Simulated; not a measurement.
# Moving the knobs of a GW run on ZrTiO4 (P2_12_12)

Aim: change settings of a G0W0 run on ZrTiO4 (P2_12_12) and see what moves.

Calculated with an electronic-structure code; G0W0 on LDA, plane waves, norm-conserving pseudopotentials.

## (1) The starting structure

Symmetry: P2_12_12, No. 18, orthorhombic system. Conventional cell: a = 4.743 Å, b = 5.104 Å, c = 5.651 Å, α = 90.00°, β = 90.00°, γ = 90.00°. Zr has 6 O at 2.03 to 2.21 Å nearest. Ti has 6 O at 1.90 to 2.06 Å nearest. O has 2 Ti at 1.90 to 2.02 Å and 1 Zr at 2.21 Å nearest. Nearest to O lie 2 Zr at 2.03 to 2.06 Å and 1 Ti at 2.06 Å. Farther neighbours and most contacts between anions are not listed.

Structure file:

```cif
data_structure
_symmetry_space_group_name_H-M 'P2_12_12'
_symmetry_Int_Tables_number 18
_cell_length_a 4.7427
_cell_length_b 5.1038
_cell_length_c 5.6507
_cell_angle_alpha 90.000
_cell_angle_beta 90.000
_cell_angle_gamma 90.000
_cell_volume 136.78
loop_
_atom_site_label
_atom_site_type_symbol
_atom_site_symmetry_multiplicity
_atom_site_Wyckoff_symbol
_atom_site_fract_x
_atom_site_fract_y
_atom_site_fract_z
_atom_site_occupancy
Zr1 Zr 2 b 0.00000 0.50000 0.42203 1
Ti1 Ti 2 a 0.00000 0.00000 0.07107 1
O1 O 4 c 0.73671 0.17689 0.87517 1
O2 O 4 c 0.28320 0.33981 0.64871 1
```

The cell and positions are those that the Materials Project relaxed with its own functionals (PBE, PBE+U or r2SCAN), kept fixed.

## (2) The base run: 2×2×2 mesh, 310 empty bands, screening to 100 eV, norm-conserving files

G0W0 replaces the xc potential by the self-energy, built once from these orbitals. Only a window of levels is corrected, while the sums run over the empty bands that the input names. This step takes norm-conserving files.

Input file input.yaml:

```yaml
crystal:
  lattice:
    - [4.74274337, 0.0, 0.0]
    - [0.0, 5.10380047, 0.0]
    - [0.0, 0.0, 5.65073233]
  atoms:
    - { symbol: Zr, position: [0.0, 0.5, 0.42203222] }
    - { symbol: Zr, position: [0.5, 0.0, 0.57796778] }
    - { symbol: Ti, position: [0.0, 0.0, 0.07107427] }
    - { symbol: Ti, position: [0.5, 0.5, 0.92892573] }
    - { symbol: O, position: [0.73671485, 0.17688986, 0.87517424] }
    - { symbol: O, position: [0.76328515, 0.67688986, 0.12482576] }
    - { symbol: O, position: [0.23671485, 0.32311014, 0.12482576] }
    - { symbol: O, position: [0.26328515, 0.82311014, 0.87517424] }
    - { symbol: O, position: [0.28320287, 0.33981253, 0.64871139] }
    - { symbol: O, position: [0.21679713, 0.83981253, 0.35128861] }
    - { symbol: O, position: [0.78320287, 0.16018747, 0.35128861] }
    - { symbol: O, position: [0.71679713, 0.66018747, 0.64871139] }
kpoints:
  mp_grid: { grid: [2, 2, 2] }
hamiltonian:
  xc: lda
  pseudopotentials: { kind: nc }
scf:
  occupations: { method: fixed }
gw:
  n_empty_bands: 310
  ecut_chi: 100
  qp_bands: [v4, c4]
  qp_kpoints: band_edges
  screening: { model: contour_deformation }
```

Run with:

```
dft run input.yaml --threads 2 --pin off --max-ram 92160MiB --backend cuda --events-out ev --progress --plain --runs-dir out --devices 1 --max-vram 13GiB
```

Log:

```text
GPUs: using 1 of 1 available (devices: 1).
Engine: dft, x86_64-unknown-linux-gnu
Pseudopotentials: kind: nc
Pseudopotential: Zr, nc, valence charge 12, recommended cutoff 952.398519 eV (normal), Zr.nc.paw (PseudoDojo's, or run here from an input of PseudoDojo's: the run reads no file of this project's for it)
Pseudopotential: Ti, nc, valence charge 12, recommended cutoff 1142.878222 eV (normal), Ti.nc.paw (PseudoDojo's, or run here from an input of PseudoDojo's: the run reads no file of this project's for it)
Pseudopotential: O, nc, valence charge 6, recommended cutoff 1142.878222 eV (normal), O.nc.paw (PseudoDojo's, or run here from an input of PseudoDojo's: the run reads no file of this project's for it)
Functional definition: SPW92
  exchange = slater_x
  correlation = pw_c
device memory: the entry about to start is reckoned to put 3.5 GiB on a device that reports 47.9 GiB free (of which the cap on the GPU budget leaves the run 13.0 GiB)
GPU FFT provider: cuFFT
GPU libraries: cuBLAS 13.8.2, cuFFT 12.4.0, cuSOLVER 12.3.4
Crystal: 12 atoms, lattice volume = 136.782 Å³
Basis set: ecut = 1142.878222 eV, 12005 PW (Γ)
Bands: 60, of which v1, the nominal top of the filled ones, is band 48 counted from 1 (47 counted from 0)
Symmetry: 4 space group operations
Space group: P21212 (ITA 18), of the structure as read, at distance tolerance 5.2e-5 Å
k-points: 8
Non-local potential: Zr, projectors of the file, l = 0: 2, l = 1: 2, l = 2: 2
Non-local potential: Ti, projectors of the file, l = 0: 2, l = 1: 2, l = 2: 2
Non-local potential: O, projectors of the file, l = 0: 2, l = 1: 2, l = 2: 1
Initial density: superposition of atomic densities (chi_scale 0.1, normalization cell, long waves kept (reshape's long-wave potential 0.06 eV rms))
Initial wavefunctions: pseudopotential atomic-orbital guess
GPU buffer pool allocated for 207360 grid points (all kernels)
GPU transforms: local potential and band sums: pruned to the plane-wave sphere, on 54×60×64
Functional: x = slater, c = lda
SCF iter   1: F=—  HF=-9605.451641 eV  |F-HF|=—  |Δ(HF+E_count)|=         —  Δρ=6.29e-2  dr2=5.43e0  ethr=3.10e-3  ⟨swp⟩=5.0  Hψ=1575  notcnv=0  defer=73
preconditioner: auto → Resta (q_TF=auto, 2.572 Å⁻¹)  ε∞=5.2  [insulator: Δε(μ)=3.089 eV  Ē_g=13.488 eV  n_scr=34 (ndim 8)  ℏωp=27.7 eV  f_vac=0.000  ε∞_Penn≈5.2]
SCF iter   2: F=—  HF=-9604.203965 eV  |F-HF|=—  |Δ(HF+E_count)|=    1.25e0  Δρ=3.72e-2  dr2=1.37e0  ethr=3.10e-3  ⟨swp⟩=2.0  Hψ=818  notcnv=0  defer=71
SCF iter   3: F=—  HF=-9603.903048 eV  |F-HF|=—  |Δ(HF+E_count)|=   3.01e-1  Δρ=1.84e-2  dr2=5.05e-1  ethr=1.43e-3  ⟨swp⟩=2.5  Hψ=666  notcnv=0  defer=74
SCF iter   4: F=—  HF=-9603.788808 eV  |F-HF|=—  |Δ(HF+E_count)|=   1.14e-1  Δρ=8.27e-3  dr2=8.70e-2  ethr=5.26e-4  ⟨swp⟩=2.0  Hψ=718  notcnv=0  defer=80
[...]
NSCF: frozen V_eff on 8 k-points
[...]
device memory: the entry about to start is reckoned to put 4.2 GiB on a device that reports 55.9 GiB free (of which the cap on the GPU budget leaves the run 13.0 GiB)
NSCF: frozen V_eff on 8 k-points
G₀W₀ screening: q 1/8
[... further progress lines ...]
SCF converged after 10 iterations
Free energy (F): -9603.773970 eV
Harris-Foulkes:  -9603.773970 eV  (|F-HF|=3.82e-11)
Internal energy: -9603.773970 eV  (E = F + TS)
E sigma→0 (E₀):  -9603.773970 eV
Fermi energy:    8.732258 eV
--- Per-component energies (eV) ---
  E_band       = -626.822924
  E_kinetic    = 4428.402764
  E_local      = -6849.096382  (includes V_loc(G=0)·N_el)
  E_nonlocal   = -257.969314
  E_hartree    = 2021.422981
  E_xc         = -1909.743303
  E_vxc        = -1991.005132  (∫ρ·V_xc dr)
  E_ewald      = -7036.790716
  E_smearing   = -0.000000  (= −TS)
  E_closure    = 0.000000  (closes the sum)
  Σ components = -9603.773970   (vs F -9603.773970, Δ=0.00e0)
--- Band table (eV; the first three rows and the last of 8) ---
  k-point 0: bands = [... 44 lower, 8.2696, 8.4147, 8.6832, 8.7323, 11.4247, 11.7389, 11.8040, 12.3129, ... 8 higher]
  k-point 1: bands = [... 44 lower, 7.8192, 7.8851, 8.5878, 8.6799, 11.5010, 11.9443, 12.0895, 12.2576, ... 8 higher]
  k-point 2: bands = [... 44 lower, 8.3208, 8.3208, 8.5831, 8.5831, 11.5183, 11.5183, 12.3642, 12.3642, ... 8 higher]
  k-point 7: bands = [... 44 lower, 7.9918, 7.9918, 8.0214, 8.0214, 11.9135, 11.9135, 11.9535, 11.9535, ... 8 higher]
--- G₀W₀: contour deformation, 6 samples at zero and on the imaginary axis and 1 off it, 8 q-points, 310 empty bands' worth ---
  eigenvalues of the whole cell's RPA ε∞ on this k-mesh (on a slab, of 1 + 4πα/V) = 5.8300, 6.4376, 6.6424; static W/v taken at q = 0 is 0.157708
  gw.qp_kpoints: band_edges: 8 of 8 stored k-points solved, in 1 pass; an edge of the gap read off the rows below is read off those points alone
    ik  band        ε_KS         Σx   Σc(E_QP)       V_xc       Z   E_QP_lin       E_QP  E_QP is
     0    45      8.2696   -25.9587     4.5594   -21.3067  0.7301     8.1769     8.1771  root
     0    46      8.4147   -25.6464     4.7941   -20.6848  0.7262     8.2468     8.2473  root
     0    47      8.6832   -25.8919     4.9012   -20.8102  0.7295     8.5021     8.5027  root
     0    48      8.7323   -25.7636     4.7231   -20.9624  0.7209     8.6541     8.6542  root
     0    49     11.4247   -13.2038    -7.2509   -22.1747  0.7193    13.2223    13.1447  root
     0    50     11.7389   -13.6718    -7.0608   -22.3964  0.7141    13.4818    13.4028  root
     0    51     11.8040   -13.5215    -6.6990   -21.8597  0.7243    13.5115    13.4431  root
     0    52     12.3129   -14.3938    -7.1567   -23.1903  0.7002    14.0468    13.9528  root
[...]
7    49     11.9135   -13.6580    -7.1608   -22.4758  0.7112    13.6539    13.5704  root
     7    50     11.9135   -13.6580    -7.1608   -22.4758  0.7112    13.6539    13.5704  root
     7    51     11.9535   -13.5919    -6.9292   -22.1679  0.7167    13.6769    13.6003  root
     7    52     11.9535   -13.5919    -6.9292   -22.1679  0.7167    13.6769    13.6003  root
```

It took 18 s on 1 × NVIDIA H100 80GB HBM3 (shared by 6 runs) with 2 threads of AMD EPYC 7R13 (Zen 3), shared host; peak memory 1.9 GiB.

Numbers from this step:

- bands summed: 358
- RPA ε∞ on this mesh (eigenvalues): 5.830, 6.438, 6.642
- plane waves in the screening matrix: 303
- q-points in the mesh: 8
- G0W0 gap on the mesh: 4.490 eV
- k of the valence top: 0, 0, 0
- k of the conduction bottom: 0, 0, 0
- starting gap on the mesh: 2.692 eV
- Z at the valence top: 0.7209
- Z at the conduction bottom: 0.7193
- least direct G0W0 gap on the computed points: 4.490 eV

The gap on the mesh goes from 2.69 eV to 4.49 eV, a correction of +1.80 eV. Between the two edge states, bare exchange in place of the xc potential would open the gap by 13.77 eV, and correlation takes back 11.97 eV.

## (3) Variant: norm-conserving files, smooth pair densities

input.yaml: that of step 2 with these lines changed.

```diff
@@ -26,4 +26,4 @@
 gw:
-  n_empty_bands: 310
-  ecut_chi: 100
+  n_empty_bands: 222
+  ecut_chi: 80
   qp_bands: [v4, c4]
@@ -31 +31,2 @@
   screening: { model: contour_deformation }
+  pair_densities: pseudo
```

Log:

```text
GPUs: using 1 of 1 available (devices: 1).
[...]
GPU FFT provider: cuFFT
GPU libraries: cuBLAS 13.8.2, cuFFT 12.4.0, cuSOLVER 12.3.4
Crystal: 12 atoms, lattice volume = 136.782 Å³
Basis set: ecut = 1142.878222 eV, 12005 PW (Γ)
Bands: 60, of which v1, the nominal top of the filled ones, is band 48 counted from 1 (47 counted from 0)
[... 1 set-up line as in the run before ...]
[...]
k-points: 8
[...]
GPU buffer pool allocated for 207360 grid points (all kernels)
[...]
SCF iter   1: F=—  HF=-9605.451641 eV  |F-HF|=—  |Δ(HF+E_count)|=         —  Δρ=6.29e-2  dr2=5.43e0  ethr=3.10e-3  ⟨swp⟩=5.0  Hψ=1575  notcnv=0  defer=73
[...]
SCF iter  10: F=-9603.773970 eV  HF=-9603.773970 eV  |F-HF|=3.82e-11  |Δ(HF+E_count)|=   3.34e-8  Δρ=1.61e-6  dr2=2.03e-9  ethr=1.04e-10  ⟨swp⟩=13.1  Hψ=1724  notcnv=0
SCF 1 converged in 10 iterations: F = -9603.773970 eV  dr2 = 2.03e-9
[...]
NSCF: frozen V_eff on 8 k-points
[...]
G₀W₀ screening: q 1/8
[... further progress lines ...]
SCF converged after 10 iterations
Free energy (F): -9603.773970 eV
[...]
Internal energy: -9603.773970 eV  (E = F + TS)
E sigma→0 (E₀):  -9603.773970 eV
Fermi energy:    8.732258 eV
[...]
--- Band table (eV; the first three rows and the last of 8) ---
  k-point 0: bands = [... 44 lower, 8.2696, 8.4147, 8.6832, 8.7323, 11.4247, 11.7389, 11.8040, 12.3129, ... 8 higher]
  k-point 1: bands = [... 44 lower, 7.8192, 7.8851, 8.5878, 8.6799, 11.5010, 11.9443, 12.0895, 12.2576, ... 8 higher]
  k-point 2: bands = [... 44 lower, 8.3208, 8.3208, 8.5831, 8.5831, 11.5183, 11.5183, 12.3642, 12.3642, ... 8 higher]
  k-point 7: bands = [... 44 lower, 7.9918, 7.9918, 8.0214, 8.0214, 11.9135, 11.9135, 11.9535, 11.9535, ... 8 higher]
[...]
0    45      8.2696   -24.9600     4.7632   -19.9724  0.7335     8.0443     8.0452  root
     0    46      8.4147   -24.6529     4.9766   -19.3796  0.7295     8.1163     8.1180  root
     0    47      8.6832   -24.9871     5.0818   -19.6003  0.7329     8.3765     8.3782  root
     0    48      8.7323   -24.8296     4.9128   -19.7084  0.7244     8.5231     8.5239  root
     0    49     11.4247   -11.9023    -6.7415   -20.1873  0.7232    13.0275    12.9682  root
     0    50     11.7389   -12.2989    -6.5605   -20.3461  0.7181    13.2849    13.2256  root
     0    51     11.8040   -12.1688    -6.2318   -19.8686  0.7281    13.3239    13.2719  root
     0    52     12.3129   -12.9649    -6.6302   -21.0599  0.7048    13.8467    13.7777  root
[...]
7    49     11.9135   -12.2594    -6.6574   -20.3973  0.7153    13.4562    13.3939  root
     7    50     11.9135   -12.2594    -6.6574   -20.3973  0.7153    13.4562    13.3939  root
     7    51     11.9535   -12.2390    -6.4417   -20.1568  0.7207    13.4876    13.4296  root
     7    52     11.9535   -12.2390    -6.4417   -20.1568  0.7207    13.4876    13.4296  root
```

It took 15 s on 1 × NVIDIA H100 80GB HBM3 (shared by 6 runs) with 2 threads; peak memory 1.6 GiB; 17 s of CPU time.

The G0W0 gap on the mesh is 4.444 eV.

Against the base:

```
              setting  base  variant
          empty bands   310      222
screening cutoff (eV)   100       80
       pair densities     -   pseudo
```

```
                                    quantity  variant   base
                    starting gap on the mesh    2.692  2.692
                        G0W0 gap on the mesh    4.444  4.490
least direct G0W0 gap on the computed points    4.444  4.490
                        Z at the valence top    0.724  0.721
                  Z at the conduction bottom    0.723  0.719
```

## (4) Summary of results

| Property | Result |
| --- | --- |
| base | 4.49 eV, 18 s |
| norm-conserving files, smooth pair densities | 4.44 eV, 15 s |

**Reading.** Norm-conserving files, smooth pair densities: the gap moves by −0.05 eV. The variant differs from the base in empty bands, screening cutoff and pair densities together, so the change can't be laid to one of them. All runs here use a coarse mesh and modest cutoffs; they test settings and are not final values. The 2×2×2 mesh is coarse for this cell (its supercell is 9 Å along the shortest edge). The RPA ε∞ on it, from the LDA start, is 5.83, 6.44 and 6.64; such meshes misread the long-range screening, most where the gap is narrow. The many-body steps are scalar-relativistic: spin-orbit coupling is not in them.

[Paths, hosts, dates, memory and timing lines, banners, echoed tables and standing remarks are left out of the program output.]

[Logs are printed without paths, hosts, clocks, repeated set-up lines and the standing remarks that a program may print on its own settings, such as how far it seeks lower states.]

[Runs of the session that timed out or met a known fault of the program may be left out.]

[Cells called generated may have been cut or substituted from an entry of the Crystallography Open Database or the Materials Project.]

[Hosts, paths, dates, database ids (printed as entryN), source tags and the programs' standing remarks are cut or masked in the printed files.]
